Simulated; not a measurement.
# AlN (P6_3mc): relaxation for a chemical potential

Aim: the relaxed structure and energy per atom of AlN (P6_3mc), a reference for formation energies.

Program: an electronic-structure code. Level of theory: plane-wave PAW DFT, r2SCAN; relaxation of a reference phase for chemical potentials; PAW set soft_1. Results are calculated unless marked as measured.

Experimental background.

For AlN, wurtzite (literature value), “Electronic structure and chemical bonding anisotropy investigation of wurtzite AlN” (2011, arxiv:1112.6088) quotes earlier work: lattice constant a (a lattice parameter, reported experimental value) 3.111 Å [Literature experimental value cited in the paper's theory part].

## (1) Set-up

The structure is hexagonal, space group P6_3mc (No. 186). The conventional cell has a = 3.129 Å, b = 3.129 Å, c = 5.017 Å, α = 90.00°, β = 90.00°, γ = 120.00°. Nearest to Al lie 4 N at 1.90 to 1.91 Å. Nearest to N lie 4 Al at 1.90 to 1.91 Å. Farther neighbours and most contacts between anions are not listed.

## (2) Reference phase

Lattice and positions are set free, within the symmetry that the program keeps.

Contents of r2scan/input.yaml:

```yaml
crystal:
  lattice:
    - [3.1285881, 0.0, 0.0]
    - [-1.5642941, 2.7094368, 0.0]
    - [0.0, 0.0, 5.016955]
  atoms:
    - { symbol: Al, position: [0.66666667, 0.33333333, 0.499287] }
    - { symbol: Al, position: [0.33333333, 0.66666667, 0.999287] }
    - { symbol: "N", position: [0.66666667, 0.33333333, 0.880713] }
    - { symbol: "N", position: [0.33333333, 0.66666667, 0.380713] }
basis:
  ecutwfc: 500
  xc_grid: 2
hamiltonian:
  xc: r2scan
  pseudopotentials: { kind: paw, paw: { folder: soft_1 } }
kpoints:
  mp_grid: { grid: [10, 10, 6] }
scf:
  occupations: { method: fermi_dirac, width: 0.01 }
  max_iter: 150
output:
  forces: true
  stress: true
relax:
  f_tol: 0.01
  max_steps: 60
  cell: {}
checkpoint:
  write: "../r2scan.run"
  compress: false
  write_wavefunctions: false
  write_every: 100000
```

The run is started by

```console
> dft run input.yaml --threads 4 --pin off --max-ram 6594MiB --backend cpu --events-out ev --progress --plain --runs-dir out
```

Numbers of over 12 decimals in the logs are rounded to 6 here.

Log:

```text
[... repeated set-up lines and file paths are left out, and long positions are rounded to six places ...]
Engine: dft, aarch64-unknown-linux-gnu
Pseudopotentials: kind: paw
Pseudopotential: Al, paw, valence charge 3, recommended cutoff 500 eV (meta_gga), soft_1/Al.paw
Pseudopotential: N, paw, valence charge 5, recommended cutoff 500 eV (meta_gga), soft_1/N.paw
Functional definition: r2SCAN
  parameter k0 = 0.174
  parameter k1 = 0.065
  parameter a1 = 4.9479
  exchange = r2scan_x(k0 = k0, k1 = k1, a1 = a1)
  correlation = r2scan_c
Crystal: 4 atoms, lattice volume = 42.527 Å³
Basis set: ecut = 500 eV, 1087 PW (Γ), exchange–correlation on 48×48×80 points (8 copies of the dense FFT grid, shifted against one another)
Bands: 12, of which v1, the nominal top of the filled ones, is band 8 counted from 1 (7 counted from 0)
Symmetry: 12 space group operations
Space group: P63mc (ITA 186), of the structure as read, at distance tolerance 3.5e-5 Å
k-points: 56 of 600 (time reversal used)
Non-local potential: Al, projectors of the file, l = 0: 2, l = 1: 2, l = 2: 1
Non-local potential: N, projectors of the file, l = 0: 2, l = 1: 2, l = 2: 1
PAW form: soft (Blöchl's): semilocal exchange-correlation on the pseudo side does not see the compensation charge
PAW frozen core: Al, regenerated for the run's functional (the file was generated under x = pbe(κ = 0.804, μ = 0.219515), c = pbe(β = 0.066725))
PAW frozen core: N, regenerated for the run's functional (the file was generated under x = pbe(κ = 0.804, μ = 0.219515), c = pbe(β = 0.066725))
PAW one-centre angular grid: Al, 302 points (default); XC on 160 Gauss nodes
PAW one-centre angular grid: N, 302 points (default); XC on 160 Gauss nodes
Initial density: superposition of atomic densities (chi_scale 0.1, normalization cell, long waves kept (reshape's long-wave potential 0.00 eV rms))
Initial wavefunctions: pseudopotential atomic-orbital guess
Functional: x = r2scan, c = r2scan; τ floored in thin density (d = 2e-4 eV/Å³)
SCF iter   1: F=—  HF=-1858.952741 eV  |F-HF|=—  |Δ(HF+E_count)|=         —  Δρ=1.31e-1  dr2=9.16e0  dr2_τ=1.05e0  ethr=3.10e-3  ⟨swp⟩=6.1  Hψ=4359  notcnv=0
preconditioner: auto → none  [insulator: Δε(μ)=5.484 eV  Ē_g=15.019 eV  σ=0.010 eV  W_gap=1.00  n_scr=2 (ndim 8)  ℏωp=22.8 eV  f_vac=0.000  D(μ)=0.00/eV (n_scr^D=0)  ε∞_Penn≈3.3]
SCF iter   2: F=—  HF=-1857.014215 eV  |F-HF|=—  |Δ(HF+E_count)|=    1.94e0  Δρ=6.48e-2  dr2=8.97e-1  dr2_τ=4.06e-1  ethr=3.10e-3  ⟨swp⟩=3.4  Hψ=2193  notcnv=0
SCF iter   3: F=—  HF=-1856.951514 eV  |F-HF|=—  |Δ(HF+E_count)|=   6.27e-2  Δρ=2.37e-2  dr2=1.29e-1  dr2_τ=7.20e-3  ethr=3.10e-3  ⟨swp⟩=2.5  Hψ=1586  notcnv=0
SCF iter   4: F=—  HF=-1856.959911 eV  |F-HF|=—  |Δ(HF+E_count)|=   8.40e-3  Δρ=1.51e-3  dr2=8.86e-4  dr2_τ=4.58e-5  ethr=8.04e-4  ⟨swp⟩=2.8  Hψ=1306  notcnv=0
SCF iter   5: F=—  HF=-1856.959806 eV  |F-HF|=—  |Δ(HF+E_count)|=   1.05e-4  Δρ=3.74e-4  dr2=6.16e-5  dr2_τ=1.80e-6  ethr=5.54e-6  ⟨swp⟩=2.6  Hψ=1275  notcnv=0
SCF iter   6: F=—  HF=-1856.959793 eV  |F-HF|=—  |Δ(HF+E_count)|=   1.30e-5  Δρ=1.57e-5  dr2=6.42e-8  dr2_τ=8.53e-9  ethr=6.25e-10  ⟨swp⟩=3.6  Hψ=2943  notcnv=0
SCF iter   7: F=-1856.959793 eV  HF=-1856.959793 eV  |F-HF|=2.45e-9  |Δ(HF+E_count)|=   5.91e-8  Δρ=2.63e-6  dr2=1.78e-9  dr2_τ=1.61e-10  ethr=4.01e-10  ⟨swp⟩=2.0  Hψ=2311  notcnv=0
SCF 1 converged in 7 iterations: F = -1856.959793 eV  dr2 = 1.78e-9
  greatest PAW one-centre occupation: 0.796 electrons in one spin orbital (limit 2), on the N atom at site 3 (counted from 0), in its partial waves of l = 0
relax step   1: F+E_penalty+E_count = -1856.95979273 eV  Δ(F+E_penalty+E_count) = +0.000e0 eV  max|allowed force component| = 4.258e-3 eV/Å  Δτ_max = 0.0000 Å  P = -4.418 GPa  Ω = 42.527 Å³  (7 SCF iters, dr2 threshold 1.00e-7 eV, accepted)
[... the SCF cycles and remarks between the steps are left out from here to the last step ...]
relax step   2: F+E_penalty+E_count = -1856.96989684 eV  Δ(F+E_penalty+E_count) = -1.010e-2 eV  max|allowed force component| = 6.256e-5 eV/Å  Δτ_max = 0.0001 Å  P = -2.143 GPa  Ω = 42.041 Å³  energy of the carried Pulay correction = +1.147e-4 eV  (5 SCF iters, dr2 threshold 4.00e-7 eV, accepted)
relax step   3: F+E_penalty+E_count = -1856.97293368 eV  Δ(F+E_penalty+E_count) = -3.037e-3 eV  max|allowed force component| = 2.535e-3 eV/Å  Δτ_max = 0.0002 Å  P = +0.069 GPa  Ω = 41.592 Å³  energy of the carried Pulay correction = +2.216e-4 eV  (5 SCF iters, dr2 threshold 4.00e-7 eV, accepted)
relax step   4: F+E_penalty+E_count = -1856.97293356 eV  Δ(F+E_penalty+E_count) = +1.133e-7 eV  max|allowed force component| = 1.323e-3 eV/Å  Δτ_max = 0.0000 Å  P = -0.002 GPa  Ω = 41.606 Å³  energy of the carried Pulay correction = +2.183e-4 eV  (4 SCF iters, dr2 threshold 1.46e-8 eV, accepted)
Initial wavefunctions: pseudopotential atomic-orbital guess (no wavefunctions were taken with the density)
iter 1 solved again at ethr=1.54e-8 eV; its pass at ethr=3.10e-3 eV (dr2=2.47e-6 eV) is discarded
SCF iter   1: F=—  HF=-1856.972708 eV  |F-HF|=—  |Δ(HF+E_count)|=         —  Δρ=3.45e-5  dr2=4.71e-8  dr2_τ=2.25e-7  ethr=1.54e-8  ⟨swp⟩=3.0  Hψ=6512  notcnv=0
SCF iter   2: F=—  HF=-1856.972709 eV  |F-HF|=—  |Δ(HF+E_count)|=   1.29e-6  Δρ=1.74e-5  dr2=1.22e-8  dr2_τ=1.70e-8  ethr=2.95e-10  ⟨swp⟩=2.2  Hψ=1156  notcnv=0
SCF iter   3: F=—  HF=-1856.972709 eV  |F-HF|=—  |Δ(HF+E_count)|=   5.58e-8  Δρ=2.90e-6  dr2=2.79e-9  dr2_τ=4.26e-10  ethr=7.62e-11  ⟨swp⟩=2.0  Hψ=1120  notcnv=0
SCF iter   4: F=-1856.972709 eV  HF=-1856.972709 eV  |F-HF|=6.41e-11  |Δ(HF+E_count)|=  2.57e-10  Δρ=5.16e-7  dr2=2.40e-11  dr2_τ=1.28e-11  ethr=1.00e-12  ⟨swp⟩=3.0  Hψ=2786  notcnv=0
SCF 5 converged in 4 iterations: F = -1856.972709 eV  dr2 = 2.40e-11
relax step   5: F+E_penalty+E_count = -1856.97270898 eV  Δ(F+E_penalty+E_count) = +2.246e-4 eV  max|allowed force component| = 1.336e-3 eV/Å  Δτ_max = 0.0000 Å  P = +0.004 GPa  Ω = 41.606 Å³  stress off target by 7.96e-3 GPa  SCF on the basis re-selected at this cell (its energy is not comparable with the rows above)  (4 SCF iters)
basis re-selected at this cell: Δ(F+E_penalty+E_count) = +2.246e-4 eV, ΔP = +0.005 GPa vs the last step (what re-selecting the basis moved, of the pressure what is left beyond the Pulay correction that the steps carried, after the strain that the cell walked [...]
SCF converged after 4 iterations
Free energy (F): -1856.972709 eV
Harris-Foulkes:  -1856.972709 eV  (|F-HF|=6.41e-11)
Internal energy: -1856.972709 eV  (E = F + TS)
E sigma→0 (E₀):  -1856.972709 eV
Fermi energy:    9.359894 eV
--- Per-component energies (eV) ---
  E_band       = 23.045647
  E_kinetic    = 315.741450
  E_local      = -421.540064  (includes V_loc(G=0)·N_el)
  E_nonlocal   = 87.130116
  E_hartree    = 157.113542
  E_xc         = -192.672080
  E_vxc        = -235.884168  (∫ρ·V_xc dr)
  E_paw        = -1209.960141  (= ΣΔE_a)
  E_vpaw       = -49.210807  (= ΣTr[D̂ρ^β])
  E_aug_tail   = 0.000027  (compensation charges beyond the density's cutoff)
  E_vtau       = 12.581971  (kinetic-family band-sum trace: ∫τ·v_τ [+ j·A + Jᵃ·Aᵃ] dr)
  E_ewald      = -592.606214
  E_core_change = -0.179346  (= ΣΔE_core)
  E_smearing   = -0.000000  (= −TS)
  E_closure    = -0.000000  (closes the sum)
  Σ components = -1856.972709   (vs F -1856.972709, Δ=0.00e0)
--- Forces (eV/Å), atoms counted from 1 ---
  atom   1  Al    -0.00000000    -0.00000000     0.00114214
  atom   2  Al     0.00000000     0.00000000     0.00114214
  atom   3  N      0.00000000     0.00000000     0.00381384
  atom   4  N      0.00000000    -0.00000000     0.00381384
  max |Σ_I F_I| component: 9.91e-3 eV/Å
--- Stress (GPa, compression-positive) ---
        0.001298       0.000000      -0.000000
        0.000000       0.001298      -0.000000
       -0.000000      -0.000000       0.007962
  P = ⅓ Tr σ = 0.0035 GPa (0.035 kbar)
--- Relaxed structure (4 steps of the walk, 4 accepted, 1 SCFs on fresh bases) ---
  F+E_penalty+E_count = -1856.97270898 eV   max|allowed force component| = 1.336e-3 eV/Å   (the final SCF, on the basis selected at the relaxed cell)
  cell:  # Å, volume = 41.6059 Å³
    - [3.106522, 2.8663907851265403e-8, 0]
    - [-1.553261, 2.690327, 0]
    - [0, 0, 4.978239]
  atoms:
    - { symbol: Al, position: [0.666667, 0.333333, 0.499203] }
    - { symbol: Al, position: [0.333333, 0.666667, 0.999203] }
    - { symbol: N, position: [0.666667, 0.333333, 0.880797] }
    - { symbol: N, position: [0.333333, 0.666667, 0.380797] }
```

Wall time 6.4 s (4 threads of Arm Neoverse V1, shared host); peak memory 0.37 GiB.

Step by step:

```
step  energy less that of the first step (eV)  largest force component (eV/Å)  pressure (GPa)  volume (Å³)
   1                                   0.0000                          0.0043           -4.42        42.53
   2                                  -0.0101                          0.0001           -2.14        42.04
   3                                  -0.0131                          0.0025            0.07        41.59
   4                                  -0.0131                          0.0013            0.00        41.61
  5*                                  -0.0129                          0.0013            0.00        41.61
```

Relaxation steps marked * repeat the geometry before them on a plane-wave basis chosen anew for their cell, so energy and pressure can jump there.

The run keeps the 12 symmetry operations that it works with, so distortions that break them were not tested.

```
conventional cell, symmetrised  before  after  change
                         a (Å)   3.129  3.107  -0.7 %
                         b (Å)   3.129  3.107  -0.7 %
                         c (Å)   5.017  4.978  -0.8 %
              volume (Å³/atom)   10.63  10.40  -2.2 %
```

The relaxed structure:

```xyz
4
Lattice="3.1065 0.0000 0.0000 -1.5533 2.6903 0.0000 0.0000 0.0000 4.9782" Properties=species:S:1:pos:R:3 pbc="T T T"
Al    1.5533    0.8968    2.4852
Al    0.0000    1.7936    4.9743
N     1.5533    0.8968    4.3848
N     0.0000    1.7936    1.8957
```

Numbers from this step:

| Property | Result |
| --- | --- |
| energy per atom on the program's zero | -464.2432 eV |

The relaxation ends with a largest force component of 0.0013 eV/Å and a pressure of 0.00 GPa.

## (3) What came out

| Quantity | Value |
| --- | --- |
| formation energy from Al (fcc) and N (N2 molecule) | -1.627 eV/atom |
| volume per atom, start and end | 10.63 and 10.40 Å³ |
| cell vectors at the end, lengths | 3.107, 3.107, 4.978 Å |

In words: The cell shrank by 2.2 % in volume. The energy per atom is on the program's own zero and has a meaning only in differences between runs alike.

Computed beside measured:

| quantity | measured | r2SCAN |
| --- | --- | --- |
| lattice constant a (Å) | 3.111 | 3.107 (-0.1 %) |

Measured values from arxiv:1112.6088 (2011).

How well it matches: The lattice constant a is off by -0.1 %: good agreement. The grades are ours: good and fair within 0.7 and 1.5 % for the lattice constant a. Zero-point motion and thermal expansion are not in the computed lattice constants.

[Logs are printed without paths, hosts, clocks, repeated set-up lines and the standing remarks that a program may print on its own settings, such as how far it seeks lower states.]

[Elemental Th, Pa, Ac and Ra were run at their measured lattice, without relaxation.]

[Hosts, paths, dates, database ids (printed as entryN), source tags and the programs' standing remarks are cut or masked in the printed files.]
